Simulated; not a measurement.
# Bands by layer and vacuum level of monolayer T-NbTe2, part 3 of 4

How far below the vacuum do the levels of monolayer T-NbTe2 lie, and where along the normal do they sit? The plain 1×1 cell leaves out the charge-density wave that the real sheet forms.

DFT, PBEsol, plane-wave PAW, default files, scalar-relativistic (the session's first sound run).

So far, work function, upper face (eV): step 3 (relaxation) 4.71.

### 4. Bands by layer (continued)

Table of broadened DOS, unweighted empty DOS by E, zero at the Fermi level; read off at these points:

```
E (eV)  broadened DOS, unweighted empty DOS (states/eV/cell)
 -0.93                                                3.0e-5
 -0.82                                                2.0e-4
 -0.62                                               0.00488
 -0.53                                                0.0179
 -0.33                                                 0.138
 -0.23                                                 0.290
 -0.03                                                 0.778
  0.07                                                  1.02
  0.17                                                  1.16
  0.38                                                  1.15
  0.47                                                  1.09
  0.68                                                  1.30
  0.78                                                  1.65
  0.97                                                  2.73
  1.07                                                  3.30
  1.18                                                  3.75
  1.38                                                  4.08
  1.48                                                  3.97
  1.68                                                  3.31
  1.77                                                  2.78
  1.98                                                  1.61
  2.08                                                  1.22
  2.27                                                  1.19
  2.38                                                  1.44
  2.48                                                  1.74
  2.67                                                  2.04
  2.77                                                  2.01
  2.98                                                  1.90
  3.08                                                  1.95
  3.27                                                  2.34
  3.38                                                  2.63
  3.48                                                  2.89
  3.58                                                  3.02
  3.67                                                  2.90
  3.77                                                  2.52
  3.98                                                  1.41
  4.08                                                 0.989
  4.28                                                 0.763
  4.38                                                 0.893
```

Recipe: projected DOS times atomic cross section and asymmetry factor (unpolarised light, 90° from the beam), occupied states only, Fermi edge at 300 K, a Lorentzian width of 0.05 eV growing by 0.05 eV per eV of binding energy, and a resolution of 0.45 eV. Each atom is damped by exp[−depth/(λ cos θ)], θ = 75° from the normal, λ from the universal curve. Curves are cut 10 eV under the photon energy, above any shell that the free atom's threshold puts out of reach, or at the lower edge of the window: 11.2 eV at 21.2 eV, 14.2 eV at 40.8 eV, 14.2 eV at 100 eV, 14.2 eV at 1486.7 eV and 14.2 eV at 5950 eV. A star in tables and legends marks shells that hold the states left over by the projection (1.0 % of the filled ones), a stand-in for orbitals that the files don't project on. Matrix elements of the solid and inelastic losses aren't modelled, nor non-dipole terms, which matter above 3 keV.

How the area divides among the shells (%):

```
shell  21.2 eV  40.8 eV  100 eV  1486.7 eV  5950 eV
Te 5s      0.3      6.3    51.1       29.0     45.9
Te 5p     45.6     38.0    37.1       47.0     48.1
Nb 5s      0.0      0.2     1.4        1.1      1.6
Nb 4d     54.0     55.5     9.5       22.5      4.2
```

Regions along c: top from 10.7 to 15.1 Å, middle from 8.4 to 10.2 Å.

States with weight above 0.08 nearest the zero at K of the zone, within the window kept, -5.3 to 1.9 eV (levels that the program groups as degenerate share a row):

```
E (eV)  weight, total  weight, top  weight, middle
 -4.17           1.00         0.30            0.16
 -4.05           2.00         0.51            0.57
 -2.80           1.00         0.38            0.07
 -2.48           2.00         0.47            0.88
  1.11           1.00         0.03            0.82
  1.16           2.00         0.27            1.33
```

States with weight above 0.08 nearest the zero at Γ of the zone, within the window kept, -5.3 to 1.9 eV (levels that the program groups as degenerate share a row):

```
E (eV)  weight, total  weight, top  weight, middle
 -4.75           1.00         0.22            0.49
 -2.18           2.00         0.23            1.25
 -1.79           1.00         0.31            0.21
  0.02           1.00         0.17            0.46
  0.05           2.00         0.08            1.57
  0.98           2.00         0.71            0.19
```

States with weight above 0.08 nearest the zero at M of the zone, within the window kept, -5.3 to 1.9 eV (levels that the program groups as degenerate share a row):

```
E (eV)  weight, total  weight, top  weight, middle
 -5.28           1.00         0.27            0.24
 -4.11           1.00         0.35            0.14
 -3.09           1.00         0.21            0.49
 -2.43           1.00         0.19            0.41
 -1.90           1.00         0.28            0.33
 -0.83           1.00         0.14            0.55
 -0.68           1.00         0.33            0.15
  1.40           1.00         0.01            0.95
  1.92           1.00         0.05            0.81
```

The largest force component on a free atom is 0.052 eV/Å, a little over the usual target of 0.03 eV/Å. At the Fermi level the DOS is 2.51 states/eV a cell, and on the broadened curves Nb 4d holds 73 % of the total there.

### 5. With spin–orbit coupling

This step: DFT, PBEsol, plane-wave PAW, default files, with spin-orbit coupling.

Spin–orbit coupling splits and shifts levels of heavy atoms, so the bands are solved again with spinors.

Input file input.yaml:

```yaml
crystal:
  lattice:
    - [3.7204640794, 3.0e-10, 0.0]
    - [-1.86023204, 3.2220164065, 0.0]
    - [0.0, 0.0, 18.6365772019]
  atoms:
    - { symbol: Te, position: [0.3333333333, 0.6666666667, 0.5961024613] }
    - { symbol: Nb, position: [0.0, 0.0, 0.5] }
    - { symbol: Te, position: [0.6666666667, 0.3333333333, 0.4038975387] }
kpoints:
  mp_grid: { grid: [12, 12, 1] }
  band_path:
    path:
      - [0.3333333333333, 0.3333333333333, 0.0]
      - [0.0, 0.0, 0.0]
      - [0.5, 0.0, 0.0]
      - [0.3333333333333, 0.3333333333333, 0.0]
    npoints: 20
scf:
  occupations: { method: fermi_dirac, width: 0.05 }
  n_extra_bands: 16
hamiltonian:
  xc: pbesol
  pseudopotentials: { kind: paw_fr }
output:
  forces: true
  write_potential: true
  volumetric_format: []
  fatbands: true
magnetization:
  noncollinear: true
  spin_orbit: true
```

Run with:

```sh
$ dft run input.yaml --threads 2 --pin off --max-ram 4096MiB --backend cpu --events-out ev --progress --plain --runs-dir out
```

Numbers of over 12 decimals in the logs are rounded to 6 here.

Output:

```text
[...]
non-collinear run that drives no moment, with spin-orbit: no starting moment large enough to seed its density (crystal.atoms[].spin), no starting occupations that ask for one, no magnetisation constraint and no magnetic field, so the semilocal B_xc is pinned to zero
Crystal: 3 atoms, lattice volume = 223.404 Å³
Basis set: ecut = 420 eV, 4395 PW (Γ), exchange–correlation on 50×50×250 points (8 copies of the dense FFT grid, shifted against one another)
Bands: 61, of which v1, the nominal top of the filled ones, is band 45 counted from 1 (44 counted from 0)
Symmetry: 12 space group operations + 12 with time reversal
[...]
k-points: 19 of 144
Projection manifold: j_resolved (fully-relativistic pseudo-atomic orbitals)
[...]
SCF iter   1: F=—  HF=-18306.848664 eV  |F-HF|=—  |Δ(HF+E_count)|=         —  Δρ=3.09e-2  dr2=3.62e0  dr2_m=0.00e0 (ungated)  ethr=3.10e-3  |M|=0.00e0 ∫|m|=0.00e0 μB  |m|>n=0.0e0 m-floor=0.0e0 τ_xc=0.0e0  β_m=1.00  ⟨swp⟩=9.9  Hψ=6502  notcnv=0  defer=80
[...]
spin=Noncollinear: LDOS preconditioning applied to the charge; magnetization (m_x, m_y, m_z) channels mix plain (no charge-response kernel on spin).
SCF iter   2: F=—  HF=-18306.126330 eV  |F-HF|=—  |Δ(HF+E_count)|=   7.22e-1  Δρ=1.94e-2  dr2=9.17e-1  dr2_m=0.00e0 (ungated)  ethr=3.10e-3  |M|=0.00e0 ∫|m|=0.00e0 μB  |m|>n=0.0e0 m-floor=0.0e0 τ_xc=0.0e0  β_m=0.84  ⟨swp⟩=3.1  Hψ=2529  notcnv=0  defer=141
[...]
SCF iter   8: F=-18305.911453 eV  HF=-18305.911453 eV  |F-HF|=6.37e-8  |Δ(HF+E_count)|=   4.22e-7  Δρ=4.44e-6  dr2=6.81e-8  dr2_m=0.00e0 (ungated)  ethr=2.22e-10  |M|=0.00e0 ∫|m|=0.00e0 μB  |m|>n=0.0e0 m-floor=0.0e0 τ_xc=0.0e0  ⟨swp⟩=21.1  Hψ=10711  notcnv=0
SCF 1 converged in 8 iterations: F = -18305.911453 eV  dr2 = 6.81e-8
[...]
SCF converged after 8 iterations
Magnetization: |M| = 0.0000 μB,  M = (+0.0000, +0.0000, +0.0000) μB
Absolute magnetization: 0.0000 μB (∫|m|)
  site 0: m = (+0.0000, +0.0000, +0.0000) μB, |m| = 0.0000 μB  (R = 1.15 Å)
  site 1: m = (+0.0000, +0.0000, +0.0000) μB, |m| = 0.0000 μB  (R = 1.15 Å)
  site 2: m = (+0.0000, +0.0000, +0.0000) μB, |m| = 0.0000 μB  (R = 1.15 Å)
Free energy (F): -18305.911453 eV
[...]
Internal energy: -18305.890486 eV  (E = F + TS)
E sigma→0 (E₀):  -18305.900969 eV
Entropy (-TS):   -0.020967 eV (-6.989 meV/atom)
Fermi energy:    1.129588 eV
[...]
--- Forces (eV/Å), atoms counted from 1 ---
  atom   1  Te    -0.00000000    -0.00000000     0.05627685
  atom   2  Nb    -0.00000000    -0.00000000     0.00000000
  atom   3  Te     0.00000000     0.00000000    -0.05627685
  max |Σ_I F_I| component: 1.16e-18 eV/Å
--- Band table (eV; the first three rows and the last of 19) ---
  k-point 0: bands = [... 41 lower, 1.0805, 1.1841, 1.1841, 1.2382, 1.2382, 1.7569, 1.7569, 2.4714, ... 12 higher]
  k-point 1: bands = [... 41 lower, 0.6473, 0.9337, 0.9337, 1.1418, 1.1418, 1.9987, 1.9987, 2.4887, ... 12 higher]
  k-point 2: bands = [... 41 lower, -0.0188, 0.5740, 0.5740, 1.0155, 1.0155, 2.2038, 2.2038, 2.6163, ... 12 higher]
  k-point 18: bands = [... 41 lower, -1.3508, -1.2892, -1.2892, 2.2119, 2.2119, 2.2135, 2.2135, 2.3802, ... 12 higher]
```

Wall time 2.2 min (2 threads of Arm Neoverse V2, shared host); peak memory 1.2 GiB.

This step gave:

* free energy: -18305.9115 eV
* energy at zero smearing: -18305.9010 eV
* smearing term TS: 0.02097 eV
* Fermi energy: 1.130 eV
* work function, upper face: 4.686 eV
* work function, lower face: 4.686 eV

Electronic bands along the path, in eV, zero at the Fermi level; # counts the bands kept:

```
  point     #9    #10    #11    #12    #13    #14   #15   #16
      K  -2.48  -2.48  -2.42  -2.42   1.08   1.08  1.08  1.08
halfway  -2.05  -2.05  -1.10  -1.10   0.17   0.17  0.92  0.92
      Γ  -0.05  -0.05   0.05   0.05   0.11   0.11  0.63  0.63
halfway  -1.36  -1.36  -0.75  -0.75  -0.39  -0.39  1.23  1.23
      M  -1.97  -1.97  -0.83  -0.83  -0.63  -0.63  1.40  1.40
halfway  -2.46  -2.46  -1.92  -1.92   0.25   0.25  1.44  1.44
      K  -2.48  -2.48  -2.42  -2.42   1.08   1.08  1.08  1.08
```

The two runs compared:

```
                      quantity  this run  base run  difference
work function, upper face (eV)    4.6861    4.7115     -0.0254
work function, lower face (eV)    4.6861    4.7115     -0.0254
```

Of the bands kept, 4 cross the Fermi level on this path (spinor bands, one electron each).

### 6. With LDA

This step: DFT, LDA, plane-wave PAW, default files, scalar-relativistic.

The run is repeated with LDA on the same cell, to see how much the levels hang on the functional.

Input file input.yaml:

```yaml
crystal:
  lattice:
    - [3.7204640794, 3.0e-10, 0.0]
    - [-1.86023204, 3.2220164065, 0.0]
    - [0.0, 0.0, 18.6365772019]
  atoms:
    - { symbol: Te, position: [0.3333333333, 0.6666666667, 0.5961024613] }
    - { symbol: Nb, position: [0.0, 0.0, 0.5] }
    - { symbol: Te, position: [0.6666666667, 0.3333333333, 0.4038975387] }
kpoints:
  mp_grid: { grid: [12, 12, 1] }
scf:
  occupations: { method: fermi_dirac, width: 0.05 }
  n_extra_bands: 8
hamiltonian:
  xc: lda
  pseudopotentials: { kind: paw }
output:
  forces: true
  write_potential: true
  volumetric_format: []
  eigenstates:
    kpoints:
      - [0.33333333, 0.33333333, 0.0]
      - [0.31666667, 0.31666667, 0.0]
      - [0.3, 0.3, 0.0]
      - [0.28333333, 0.28333333, 0.0]
      - [0.26666667, 0.26666667, 0.0]
      - [0.25, 0.25, 0.0]
      # [... 40 more points ...]
      - [0.36666667, 0.26666667, 0.0]
      - [0.35, 0.3, 0.0]
    e_range: [-8.0, 4.0]
    unfold:
      supercell_matrix: [[1, 0, 0], [0, 1, 0], [0, 0, 1]]
      layers:
        axis: 3
        edges: [0.187803, 0.426826, 0.451217, 0.548783, 0.573174, 0.812197]
```

Output:

```text
[...]
Crystal: 3 atoms, lattice volume = 223.404 Å³
Basis set: ecut = 420 eV, 4395 PW (Γ)
Bands: 31, of which v1, the nominal top of the filled ones, is band 23 counted from 1 (22 counted from 0)
Symmetry: 12 space group operations
[...]
k-points: 19 of 144
[...]
SCF iter   1: F=—  HF=-18098.016261 eV  |F-HF|=—  |Δ(HF+E_count)|=         —  Δρ=3.32e-3  dr2=1.21e-2  ethr=1.77e-3  ⟨swp⟩=9.0  Hψ=3023  notcnv=0  defer=8
[...]
SCF iter   7: F=-18098.013388 eV  HF=-18098.013388 eV  |F-HF|=4.72e-9  |Δ(HF+E_count)|=   1.38e-7  Δρ=2.17e-6  dr2=1.50e-8  ethr=2.22e-10  ⟨swp⟩=18.5  Hψ=4398  notcnv=0
SCF 1 converged in 7 iterations: F = -18098.013388 eV  dr2 = 1.50e-8
[...]
SCF converged after 7 iterations
Free energy (F): -18098.013388 eV
[...]
Internal energy: -18097.992117 eV  (E = F + TS)
E sigma→0 (E₀):  -18098.002753 eV
Entropy (-TS):   -0.021271 eV (-7.090 meV/atom)
Fermi energy:    0.924372 eV
[...]
--- Forces (eV/Å), atoms counted from 1 ---
  atom   1  Te    -0.00000000    -0.00000000    -0.18795468
  atom   2  Nb     0.00000000     0.00000000     0.00000000
  atom   3  Te     0.00000000     0.00000000     0.18795468
  max |Σ_I F_I| component: 2.31e-18 eV/Å
--- Band table (eV; the first three rows and the last of 19) ---
  k-point 0: bands = [... 19 lower, -0.8705, 0.9419, 0.9740, 0.9740, 1.8874, 1.8874, 4.7390, 4.7390, ... 4 higher]
  k-point 1: bands = [... 19 lower, -0.5382, 0.4703, 0.7137, 0.9271, 1.9055, 2.1078, 4.2025, 4.6266, ... 4 higher]
  k-point 2: bands = [... 19 lower, -0.7316, -0.2122, 0.3271, 0.8144, 2.0021, 2.3664, 3.5423, 4.4518, ... 4 higher]
  k-point 18: bands = [... 19 lower, -1.8456, -1.5401, -1.5401, 2.0134, 2.0705, 2.0705, 4.0120, 4.0120, ... 4 higher]
```

The job ended after 8.6 s (2 threads; peak memory 0.49 GiB; 17 s of CPU time).

Numbers from this step:

```yaml
free_energy: -18098.0134 eV
energy_at_zero_smearing: -18098.0028 eV
smearing_term_ts: 0.02127 eV
fermi_energy: 0.9244 eV
work_function_upper_face: 4.907 eV
work_function_lower_face: 4.907 eV
```

A(k,E), total over k along the path and E. Zero: Fermi level.

Ten even steps from '0' (0.0 eV⁻¹) to '9' (5.3 eV⁻¹), each cell a mean:
```
520000155310001310220000032234
013333200000000023100000000100
001333100000000000001233332000
432000345430003345666433344664
666543331247774331000000000035
000133100000110000000000002200
000000133359996432000000131000
000000002340003444666565200000
000001332410001333211111200000
000032035223232220231001230000
013204643335753354334332244320
984563020022023102001333335679
124432312300000221313333333421
032004631000000013351000000120
953463132000000013343333333349
023200000232223310002100000231
000000000000000000000232232100
000000000000000000000001000000
000000000000000000000000000000
000000000000000000000000000000
000000000000000000000000000000
000000000000000000000000000000
```
Columns: k along the path (Å⁻¹) from 0 to 2.66; rows upwards: E (eV) from -7.7 to 3.07.

Peaks of A(k,E) at the labelled points: for each region the eleven nearest the zero at most, each over 6 % of that point's highest, and the highest may be left out; weight and spread sum the levels within three half widths or 0.3 eV, so near peaks share levels. Peaks of the spectral function, the first 40 of 57 rows:

```
point  weight on  E (eV)  A (1/eV)  weight near the peak  rms spread of levels (eV)
    K      total   -4.14     8.132                     3                       0.06
    K      total   -4.02     13.59                     3                       0.06
    K      total   -2.76     6.508                     3                      0.144
    K      total   -2.46     12.82                     2                          0
    K      total    1.14     15.68                     3                      0.027
    K      total    3.08     12.46                     2                          0
    K        top   -4.14     2.387                 0.818                      0.061
    K        top   -4.02     3.528                 0.818                      0.061
    K        top   -2.76     2.418                 0.851                      0.152
    K        top   -2.46     3.044                 0.471                          0
    K        top    1.14     1.741                  0.29                      0.016
    K        top    3.08     1.895                 0.304                          0
    K     middle   -4.02     3.735                 0.722                      0.052
    K     middle   -2.46     5.618                 0.886                          0
    K     middle    1.14     10.93                 2.155                      0.028
    K     middle    3.08     7.606                 1.221                          0
    Γ      total   -4.74     6.166                     1                          0
    Γ      total   -2.18     12.84                     2                          0
    Γ      total    -1.8      6.54                     1                          0
    Γ      total    0.04     17.62                     3                      0.015
    Γ      total    0.96     12.75                     2                          0
    Γ        top   -4.74     1.366                 0.222                          0
    Γ        top   -2.18     1.473                 0.226                          0
    Γ        top    -1.8     1.968                 0.308                          0
    Γ        top    0.02     1.413                  0.24                      0.015
    Γ        top    0.96     4.533                 0.714                          0
    Γ     middle   -4.74     3.056                 0.496                          0
    Γ     middle   -2.18     7.945                 1.245                          0
    Γ     middle    -1.8     1.469                  0.21                          0
    Γ     middle    0.04     12.13                 2.038                      0.014
    Γ     middle    0.96     1.222                 0.186                          0
    M      total   -5.24     6.305                     1                          0
    M      total   -4.08     6.279                     1                          0
    M      total   -3.08     6.228                     1                          0
    M      total   -2.42     6.457                     1                          0
    M      total   -1.88     6.376                     1                          0
    M      total   -0.82     6.967                     2                      0.074
    M      total   -0.66     6.829                     2                      0.074
    M      total    1.38     6.442                     1                          0
    M      total    1.88     6.302                     1                          0
```

(Part 3 of 4 ends here.)

[Logs are printed without paths, hosts, clocks, repeated set-up lines and the standing remarks that a program may print on its own settings, such as how far it seeks lower states.]

[Hosts, paths, dates, database ids (printed as entryN), source tags and the programs' standing remarks are cut or masked in the printed files.]

[Maps of the electrostatic potential energy from the program leave out the sawtooth potential of an applied field or a dipole correction, so their vacuum need not be flat; work functions include it.]
